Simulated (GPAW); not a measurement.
# Local fields in the dielectric function of TlBr (Pm-3m)

Aim: the dielectric function of TlBr (Pm-3m), with and without local fields.

Program: GPAW 26.7.0. Level of theory: PBE and many-body steps on it, plane waves. Results are calculated unless marked as measured.

## (1) The structure

The structure is cubic, space group Pm-3m (No. 221). The conventional cell has a = 3.980 Å, b = 3.980 Å, c = 3.980 Å, α = 90.00°, β = 90.00°, γ = 90.00°. Nearest to Tl lie 8 Br at 3.45 Å. Nearest to Br lie 8 Tl at 3.45 Å. Farther neighbours and most contacts between anions are not listed.

As a file:

```xyz
2
Lattice="3.9800 0.0000 0.0000 0.0000 3.9800 0.0000 0.0000 0.0000 3.9800" Properties=species:S:1:pos:R:3 pbc="T T T"
Tl    0.0000    0.0000    0.0000
Br    1.9900    1.9900    1.9900
```

The cell and positions come from the Crystallography Open Database and are kept as given unless a step says otherwise. Spin-orbit coupling is left out unless a step names it.

## (2) Empty states on the mesh, 8×8×8 mesh, 83 bands

This step: GPAW 26.7.0; DFT, PBE, plane waves, PAW.

The sums over transitions need many empty states on a uniform mesh; this step solves for them.

run.py

```python
import json
import numpy as np
from gpaw.mpi import world
from gpaw import GPAW

calc = GPAW('gs.gpw').fixed_density(kpts={'size': (8, 8, 8), 'gamma': True},
    nbands=96,
    convergence={'bands': 83},
    txt='nscf.txt')
calc.write('full.gpw', mode='all')
res = {}
kpts = calc.get_ibz_k_points()
res['kpts'] = kpts
res['eigenvalues'] = [calc.get_eigenvalues(kpt=k) for k in range(len(kpts))]
res['n_electrons'] = calc.get_number_of_electrons()

if world.rank == 0:
    with open('result.json', 'w') as f:
        json.dump(res, f, default=lambda x: x.tolist())
```

The run is started by

```bash
> mpirun -n 12 gpaw python run.py
```

Numbers of over 12 decimals in the logs are rounded to 6 here.

Output:

```text
Diagonalizing LCAO Hamiltonian
Converting LCAO to pw mode
convergence criteria:
- Maximum integral of absolute [eigenst]ate change: 4e-08 eV^2 / valence electron
maximum number of iterations: 100

SCF iterations
|iter     |     time |      energy | eigst |  dens |
|iter:   1|  |             | +4.05 |       |
|iter:   2|  |             | +2.86 |       |
|iter:   3|  |             | +1.75 |       |
[...]
|iter:  13|  |             | -6.62 |       |
|iter:  14|  |             | -7.15 |       |
|iter:  15|  |             | -7.49c|       |
SCF steps: 15
  __  _  _
 | _ |_)|_||  |
 |__||  | ||/\| - 26.7.0

Input parameters:
  mode=PW(ecut=450.000000),
  convergence={'bands': 83},
  gpts=array([20, 20, 20]),
  kpts=MonkhorstPack(size=(8, 8, 8), gamma=True),
  maxiter=100,
  nbands=96,
  occupations=Occupations(name='fermi-dirac', width=0.001, fixmagmom=False),
  parallel={},
  xc=XC(name='PBE')
# Writing to full.gpw (mode='all')
  [... matrices ...]

timing:  # [seconds]
  Total: 1.472  # ━━━━━━━━━━━━━━━━━━━━━━━━━━━━━━━━━━━━━━━━━━━━━━━━━━━━━━━━━━━
```

Elapsed: 27 s, on 12 MPI ranks of AMD EPYC 7R43, shared host; peak memory 2 GiB; 3.4 min of CPU time.

Numbers from this step:

```
gap                                                           : 1.811 eV
k of the valence top                                          : 0.5, 0, 0
k of the conduction bottom                                    : 0.5, 0, 0
least direct gap                                              : 1.811 eV
k points computed                                             : 35
lowest point of the top converged band, above the valence top : 53.5721 eV
```

On this mesh the gap is 1.811 eV.

## (3) RPA response

The response function is computed on a frequency grid, with local fields up to the given cutoff.

This step: linear response, RPA, on PBE, plane waves, PAW.

run.py

```python
import json
import numpy as np
from gpaw.mpi import world
from gpaw.response.df import DielectricFunction

df = DielectricFunction('full.gpw',
    ecut=50,
    nbands=83,
    eta=0.2,
    frequencies={'type': 'nonlinear', 'domega0': 0.05, 'omega2': 10.0},
    intraband=False,
    txt='df.txt')
res = {'optical': {}, 'eels': []}
for d in 'x':
    y0, y = df.get_dielectric_function(direction=d, xc='RPA', filename=None)
    res['optical'][d] = [y0.real, y0.imag, y.real, y.imag]
res['w'] = df.get_frequencies()
for q_c in [[0.125, 0, 0], [0.25, 0, 0], [0.5, 0, 0], [0.75, 0, 0], [1.25, 0, 0]]:
    res['eels'].append(df.get_eels_spectrum(q_c=q_c, xc='RPA', filename=None))

if world.rank == 0:
    with open('result.json', 'w') as f:
        json.dump(res, f, default=lambda x: x.tolist())
```

The run is started by

```bash
> mpirun -n 12 gpaw python run.py
```

Output:

```text
Using integrator: PointIntegrator
NonLinearFrequencyDescriptor(from 0.000 to 74.777 eV, 366 points)
Nonperiodic BCs:  [False False False]
Using integrator: PointIntegrator
NonLinearFrequencyDescriptor(from 0.000 to 74.777 eV, 366 points)
Nonperiodic BCs:  [False False False]

Calculating chi0 body with:
    Ground state adapter containing:
    Number of spins: 1
    Number of kpoints: 512
    Number of irreducible kpoints: 35
    Number of completely occupied states: 10
    Number of partially occupied states: 10
    Occupied states memory: 1.220703125 M / cpu

    Linear response parametrization:
    q_c: [0.0, 0.0, 0.0]
    Number of frequency points: 366
    Planewave cutoff: 50.0
    Number of bands: 83
    Number of planewaves: 57
    Broadening (eta): 0.2
    comm.size: 12
    kncomm.size: 12
    blockcomm.size: 1

    Memory estimate of potentially large arrays:
        chi0_wGG: 18.144745 M / cpu
Integrating chi0 body.

Symmetries of q_c:
    Direct symmetries (Uq -> q): 48
    Indirect symmetries (TUq -> q): 0
In total 48 allowed symmetries.

  [... matrices ...]
35 groups of equivalent kpoints. 93.1640625% reduction.

Integral kind: spectral function

Calculating chi0 optical extensions with:
    Ground state adapter containing:
    Number of spins: 1
    Number of kpoints: 512
    Number of irreducible kpoints: 35
    Number of completely occupied states: 10
    Number of partially occupied states: 10
    Occupied states memory: 1.220703125 M / cpu

    Linear response parametrization:
    Number of frequency points: 366
    Planewave cutoff: 50.0
    Number of bands: 83
    Number of planewaves: 57
    Broadening (eta): 0.2
Integrating chi0 head and wings.

Symmetries of q_c:
    Direct symmetries (Uq -> q): 48
    Indirect symmetries (TUq -> q): 0
In total 48 allowed symmetries.

  [... matrices ...]
35 groups of equivalent kpoints. 93.1640625% reduction.

Integral kind: spectral function wings

Calculating chi0 body with:
    Ground state adapter containing:
    Number of spins: 1
    Number of kpoints: 512
    Number of irreducible kpoints: 35
    Number of completely occupied states: 10
    Number of partially occupied states: 10
    Occupied states memory: 1.220703125 M / cpu

    Linear response parametrization:
    q_c: [0.125, 0.0, 0.0]
    Number of frequency points: 366
    Planewave cutoff: 50.0
    Number of bands: 83
    Number of planewaves: 53
    Broadening (eta): 0.2
    comm.size: 12
    kncomm.size: 12
    blockcomm.size: 1

    Memory estimate of potentially large arrays:
        chi0_wGG: 15.687469 M / cpu
Integrating chi0 body.

Symmetries of q_c:
    Direct symmetries (Uq -> q): 8
    Indirect symmetries (TUq -> q): 0
In total 8 allowed symmetries.

  [... matrices ...]
120 groups of equivalent kpoints. 76.5625% reduction.

Integral kind: spectral function

[... 4 further calls ...]
```

It took 26 s on 12 MPI ranks; peak memory 3.7 GiB; 3.4 min of CPU time.

This step gave:

* ε at zero frequency: 5.684
* the same without local fields: 6.535

The static value is 5.68.

RPA, broadening 0.2 eV. Table of ε₂ by photon energy; read off at these points:

| photon energy (eV) | xx, no local fields | xx, local fields |
| --- | --- | --- |
| 0.0 | 0 | 0 |
| 1.0 | 0.139 | 0.121 |
| 2.0 | 0.691 | 0.623 |
| 3.0 | 3.36 | 2.96 |
| 4.0 | 6.49 | 5.28 |
| 4.8 | 11.6 | 9.54 |
| 5.0 | 9.75 | 8.29 |
| 6.0 | 5.26 | 4.47 |
| 7.0 | 3.99 | 3.44 |
| 8.0 | 1.97 | 1.34 |
| 8.4 | 2.93 | 1.91 |
| 9.0 | 2.92 | 2.06 |
| 10.0 | 2.24 | 1.79 |
| 11.0 | 1.27 | 1.06 |
| 12.0 | 1.50 | 1.04 |
| 13.0 | 1.44 | 0.962 |
| 14.0 | 1.37 | 1.22 |
| 15.0 | 1.16 | 1.02 |
| 16.0 | 1.14 | 0.997 |
| 17.0 | 0.585 | 0.647 |
| 18.0 | 0.483 | 0.409 |
| 19.0 | 0.491 | 0.424 |
| 20.0 | 0.308 | 0.376 |
| 21.0 | 0.302 | 0.451 |
| 22.0 | 0.301 | 0.364 |
| 23.0 | 0.308 | 0.380 |
| 24.0 | 0.318 | 0.437 |
| 25.0 | 0.309 | 0.358 |
| 26.0 | 0.245 | 0.282 |
| 27.0 | 0.255 | 0.276 |
| 28.0 | 0.195 | 0.219 |
| 29.0 | 0.247 | 0.237 |
| 30.0 | 0.236 | 0.292 |
| 31.0 | 0.238 | 0.243 |
| 32.0 | 0.248 | 0.244 |
| 33.0 | 0.174 | 0.200 |
| 34.0 | 0.143 | 0.171 |
| 35.0 | 0.186 | 0.185 |
| 36.0 | 0.134 | 0.167 |
| 37.0 | 0.157 | 0.157 |
| 38.0 | 0.148 | 0.142 |
| 39.0 | 0.148 | 0.186 |

The loss function, xx has structure finer than the step of the table below, so its rows give means over 2 eV, whole bins alone (the curve runs from 0 to 39.8 eV). Peaks (eV: height): 8.0: 0.737, 10.8: 0.961, 17.2: 1.85.

Optical limit, local fields. Table of loss function, xx by energy loss; means over each step:

| energy loss (eV) | loss function, xx |
| --- | --- |
| 2 | 0.0165 |
| 4 | 0.0681 |
| 6 | 0.205 |
| 8 | 0.474 |
| 10 | 0.599 |
| 12 | 0.807 |
| 14 | 0.721 |
| 16 | 0.923 |
| 18 | 1.36 |
| 20 | 0.829 |
| 22 | 0.677 |
| 24 | 0.664 |
| 26 | 0.570 |
| 28 | 0.411 |
| 30 | 0.430 |
| 32 | 0.386 |
| 34 | 0.298 |
| 36 | 0.279 |
| 38 | 0.231 |

The -Im 1/eps(q) has structure finer than the step of the table below, so its rows give means over 2 eV, whole bins alone (the curve runs from 0 to 39.8 eV). Peaks (eV: height): q = 0.197 1/A 8.2: 0.668, 12.0: 0.807, 17.2: 1.63; q = 0.395 1/A 8.6: 0.740, 17.2: 1.49; q = 0.789 1/A 9.0: 0.660, 17.6: 1.15, 22.0: 0.948; q = 1.184 1/A 8.8: 0.392, 17.2: 0.696, 22.6: 0.841, 30.0: 0.598; q = 1.973 1/A 17.2: 0.281, 30.8: 0.547, 39.2: 0.369.

RPA, local fields; q along the first reciprocal vector. -Im 1/eps(q) against energy loss; means over each step:

```csv
energy loss (eV),q = 0.197 1/A,q = 0.395 1/A,q = 0.789 1/A,q = 1.184 1/A,q = 1.973 1/A
2,0.0129,0.00894,0.00476,0.00462,0.00157
4,0.0673,0.0607,0.0472,0.0374,0.0175
6,0.199,0.196,0.185,0.132,0.0568
8,0.503,0.514,0.416,0.309,0.0802
10,0.567,0.497,0.404,0.231,0.0557
12,0.736,0.601,0.355,0.271,0.112
14,0.677,0.652,0.494,0.378,0.152
16,0.904,0.886,0.662,0.471,0.229
18,1.10,1.08,0.954,0.610,0.229
20,0.694,0.694,0.706,0.587,0.233
22,0.608,0.682,0.871,0.751,0.328
24,0.639,0.673,0.741,0.784,0.376
26,0.560,0.568,0.591,0.651,0.361
28,0.412,0.421,0.466,0.514,0.367
30,0.423,0.399,0.403,0.531,0.484
32,0.409,0.410,0.410,0.420,0.471
34,0.323,0.323,0.323,0.332,0.403
36,0.310,0.305,0.307,0.322,0.371
38,0.291,0.286,0.268,0.262,0.323
```

## (4) ALDA response

This step: linear response, ALDA, on PBE, plane waves, PAW.

run.py: that of step 3 with these lines changed.

```diff
@@ -14,7 +14,7 @@
 for d in 'x':
-    y0, y = df.get_dielectric_function(direction=d, xc='RPA', filename=None)
+    y0, y = df.get_dielectric_function(direction=d, xc='ALDA', filename=None)
     res['optical'][d] = [y0.real, y0.imag, y.real, y.imag]
 res['w'] = df.get_frequencies()
-for q_c in [[0.125, 0, 0], [0.25, 0, 0], [0.5, 0, 0], [0.75, 0, 0], [1.25, 0, 0]]:
-    res['eels'].append(df.get_eels_spectrum(q_c=q_c, xc='RPA', filename=None))
+for q_c in [[0.5, 0, 0]]:
+    res['eels'].append(df.get_eels_spectrum(q_c=q_c, xc='ALDA', filename=None))
```

The run is started by

```bash
> mpirun -n 12 gpaw python run.py
```

Output:

```text
Using integrator: PointIntegrator
NonLinearFrequencyDescriptor(from 0.000 to 74.777 eV, 366 points)
Nonperiodic BCs:  [False False False]
Using integrator: PointIntegrator
NonLinearFrequencyDescriptor(from 0.000 to 74.777 eV, 366 points)
Nonperiodic BCs:  [False False False]

Calculating chi0 body with:
    Ground state adapter containing:
    Number of spins: 1
    Number of kpoints: 512
    Number of irreducible kpoints: 35
    Number of completely occupied states: 10
    Number of partially occupied states: 10
    Occupied states memory: 1.220703125 M / cpu

    Linear response parametrization:
    q_c: [0.0, 0.0, 0.0]
    Number of frequency points: 366
    Planewave cutoff: 50.0
    Number of bands: 83
    Number of planewaves: 57
    Broadening (eta): 0.2
    comm.size: 12
    kncomm.size: 12
    blockcomm.size: 1

    Memory estimate of potentially large arrays:
        chi0_wGG: 18.144745 M / cpu
Integrating chi0 body.

Symmetries of q_c:
    Direct symmetries (Uq -> q): 48
    Indirect symmetries (TUq -> q): 0
In total 48 allowed symmetries.

  [... matrices ...]
35 groups of equivalent kpoints. 93.1640625% reduction.

Integral kind: spectral function

Calculating chi0 optical extensions with:
    Ground state adapter containing:
    Number of spins: 1
    Number of kpoints: 512
    Number of irreducible kpoints: 35
    Number of completely occupied states: 10
    Number of partially occupied states: 10
    Occupied states memory: 1.220703125 M / cpu

    Linear response parametrization:
    Number of frequency points: 366
    Planewave cutoff: 50.0
    Number of bands: 83
    Number of planewaves: 57
    Broadening (eta): 0.2
Integrating chi0 head and wings.

Symmetries of q_c:
    Direct symmetries (Uq -> q): 48
    Indirect symmetries (TUq -> q): 0
[...]
(0,0)   1.00000000  0.99999998  yes
      (1,-1)  0.00000000  0.00000000  yes
      (1,0)   0.00000000  0.00000000  yes
[...]
In total: 1.000000 of the surface norm square is covered on average
      In total: 1.000000 of the surface norm square could be covered on average

    RSHE of atom 1
      (l,m)   max weight  avg weight  included
[...]
In total: 1.000000 of the surface norm square is covered on average
      In total: 1.000000 of the surface norm square could be covered on average

  [... matrices ...]

Calculating chi0 body with:
    Ground state adapter containing:
    Number of spins: 1
    Number of kpoints: 512
    Number of irreducible kpoints: 35
    Number of completely occupied states: 10
    Number of partially occupied states: 10
    Occupied states memory: 1.220703125 M / cpu

    Linear response parametrization:
    q_c: [0.5, 0.0, 0.0]
    Number of frequency points: 366
    Planewave cutoff: 50.0
    Number of bands: 83
    Number of planewaves: 60
    Broadening (eta): 0.2
    comm.size: 12
    kncomm.size: 12
    blockcomm.size: 1

    Memory estimate of potentially large arrays:
        chi0_wGG: 20.10498046875 M / cpu
Integrating chi0 body.

Symmetries of q_c:
    Direct symmetries (Uq -> q): 16
    Indirect symmetries (TUq -> q): 0
In total 16 allowed symmetries.

  [... matrices ...]
75 groups of equivalent kpoints. 85.3515625% reduction.

Integral kind: spectral function

Calculating ALDA kernel
Calculating f(G)
    Calculating PAW corrections

    RSHE of atom 0
      (l,m)   max weight  avg weight  included
[...]
[... further lines of this kind ...]
      In total: 1.000000 of the surface norm square is covered on average
      In total: 1.000000 of the surface norm square could be covered on average

    RSHE of atom 1
      (l,m)   max weight  avg weight  included
[...]
(4,-2)  0.00000000  0.00000000  yes
      (4,-1)  0.00000000  0.00000000  yes
      In total: 1.000000 of the surface norm square is covered on average
      In total: 1.000000 of the surface norm square could be covered on average
```

Wall time 19 s (12 MPI ranks); peak memory 3.5 GiB; 2.4 min of CPU time.

This step gave:

```yaml
eps_at_zero_frequency: 5.930
the_same_without_local_fields: 6.535
```

The static value is 5.93.

## (5) RPA response, local-field cutoff (8×8×8 mesh, 83 bands, screening to 15 eV, broadening 0.2 eV)

This step: linear response, RPA, on PBE, plane waves, PAW.

run.py: that of step 4 with these lines changed.

```diff
@@ -6,3 +6,3 @@
 df = DielectricFunction('full.gpw',
-    ecut=50,
+    ecut=15,
     nbands=83,
@@ -14,3 +14,3 @@
 for d in 'x':
-    y0, y = df.get_dielectric_function(direction=d, xc='ALDA', filename=None)
+    y0, y = df.get_dielectric_function(direction=d, xc='RPA', filename=None)
     res['optical'][d] = [y0.real, y0.imag, y.real, y.imag]
@@ -18,3 +18,3 @@
 for q_c in [[0.5, 0, 0]]:
-    res['eels'].append(df.get_eels_spectrum(q_c=q_c, xc='ALDA', filename=None))
+    res['eels'].append(df.get_eels_spectrum(q_c=q_c, xc='RPA', filename=None))
```

The run is started by

```bash
> mpirun -n 12 gpaw python run.py
```

Output:

```text
Using integrator: PointIntegrator
NonLinearFrequencyDescriptor(from 0.000 to 74.777 eV, 366 points)
Nonperiodic BCs:  [False False False]
Using integrator: PointIntegrator
NonLinearFrequencyDescriptor(from 0.000 to 74.777 eV, 366 points)
Nonperiodic BCs:  [False False False]

Calculating chi0 body with:
    Ground state adapter containing:
    Number of spins: 1
    Number of kpoints: 512
    Number of irreducible kpoints: 35
    Number of completely occupied states: 10
    Number of partially occupied states: 10
    Occupied states memory: 1.220703125 M / cpu

    Linear response parametrization:
    q_c: [0.0, 0.0, 0.0]
    Number of frequency points: 366
    Planewave cutoff: 15.0
    Number of bands: 83
    Number of planewaves: 7
    Broadening (eta): 0.2
    comm.size: 12
    kncomm.size: 12
    blockcomm.size: 1

    Memory estimate of potentially large arrays:
        chi0_wGG: 0.273651 M / cpu
Integrating chi0 body.

Symmetries of q_c:
    Direct symmetries (Uq -> q): 48
    Indirect symmetries (TUq -> q): 0
In total 48 allowed symmetries.

  [... matrices ...]
35 groups of equivalent kpoints. 93.1640625% reduction.

Integral kind: spectral function

Calculating chi0 optical extensions with:
    Ground state adapter containing:
    Number of spins: 1
    Number of kpoints: 512
    Number of irreducible kpoints: 35
    Number of completely occupied states: 10
    Number of partially occupied states: 10
    Occupied states memory: 1.220703125 M / cpu

    Linear response parametrization:
    Number of frequency points: 366
    Planewave cutoff: 15.0
    Number of bands: 83
    Number of planewaves: 7
    Broadening (eta): 0.2
Integrating chi0 head and wings.

Symmetries of q_c:
    Direct symmetries (Uq -> q): 48
    Indirect symmetries (TUq -> q): 0
In total 48 allowed symmetries.

  [... matrices ...]
35 groups of equivalent kpoints. 93.1640625% reduction.

Integral kind: spectral function wings

Calculating chi0 body with:
    Ground state adapter containing:
    Number of spins: 1
    Number of kpoints: 512
    Number of irreducible kpoints: 35
    Number of completely occupied states: 10
    Number of partially occupied states: 10
    Occupied states memory: 1.220703125 M / cpu

    Linear response parametrization:
    q_c: [0.5, 0.0, 0.0]
    Number of frequency points: 366
    Planewave cutoff: 15.0
    Number of bands: 83
    Number of planewaves: 10
    Broadening (eta): 0.2
    comm.size: 12
    kncomm.size: 12
    blockcomm.size: 1

    Memory estimate of potentially large arrays:
        chi0_wGG: 0.558472 M / cpu
Integrating chi0 body.

Symmetries of q_c:
    Direct symmetries (Uq -> q): 16
    Indirect symmetries (TUq -> q): 0
In total 16 allowed symmetries.

  [... matrices ...]
75 groups of equivalent kpoints. 85.3515625% reduction.

Integral kind: spectral function
```

The job ended after 14 s (12 MPI ranks; peak memory 3 GiB).

This step gave:

- ε at zero frequency: 6.532
- the same without local fields: 6.535

The static value is 6.53.

## (6) RPA response, fewer bands (8×8×8 mesh, 12 bands, screening to 50 eV, broadening 0.2 eV)

run.py: that of step 5 with these lines changed.

```diff
@@ -6,4 +6,4 @@
 df = DielectricFunction('full.gpw',
-    ecut=15,
-    nbands=83,
+    ecut=50,
+    nbands=12,
     eta=0.2,
@@ -17,3 +17,3 @@
 res['w'] = df.get_frequencies()
-for q_c in [[0.5, 0, 0]]:
+for q_c in []:
     res['eels'].append(df.get_eels_spectrum(q_c=q_c, xc='RPA', filename=None))
```

The run is started by

```bash
> mpirun -n 12 gpaw python run.py
```

Output:

```text
Using integrator: PointIntegrator
NonLinearFrequencyDescriptor(from 0.000 to 20.892 eV, 225 points)
Nonperiodic BCs:  [False False False]
Using integrator: PointIntegrator
NonLinearFrequencyDescriptor(from 0.000 to 20.892 eV, 225 points)
Nonperiodic BCs:  [False False False]

Calculating chi0 body with:
    Ground state adapter containing:
    Number of spins: 1
    Number of kpoints: 512
    Number of irreducible kpoints: 35
    Number of completely occupied states: 10
    Number of partially occupied states: 10
    Occupied states memory: 1.220703125 M / cpu

[...]
Number of spins: 1
    Number of kpoints: 512
    Number of irreducible kpoints: 35
    Number of completely occupied states: 10
    Number of partially occupied states: 10
    Occupied states memory: 1.220703125 M / cpu

    Linear response parametrization:
    Number of frequency points: 225
    Planewave cutoff: 50.0
    Number of bands: 12
    Number of planewaves: 57
    Broadening (eta): 0.2
Integrating chi0 head and wings.

Symmetries of q_c:
    Direct symmetries (Uq -> q): 48
    Indirect symmetries (TUq -> q): 0
In total 48 allowed symmetries.

  [... matrices ...]
35 groups of equivalent kpoints. 93.1640625% reduction.

Integral kind: spectral function wings
```

Elapsed: 15 s, on 12 MPI ranks; peak memory 3.2 GiB.

This step gave:

```yaml
eps_at_zero_frequency: 4.926
the_same_without_local_fields: 5.269
```

(Part 1 of 2 ends here.)

[Paths, hosts, dates, memory and timing lines, banners, echoed tables and standing remarks are left out of the program output.]

[Logs are printed without paths, hosts, clocks, repeated set-up lines and the standing remarks that a program may print on its own settings, such as how far it seeks lower states.]

[Runs of the session that timed out or met a known fault of the program may be left out.]

[Hosts, paths, dates, database ids (printed as entryN), source tags and the programs' standing remarks are cut or masked in the printed files.]
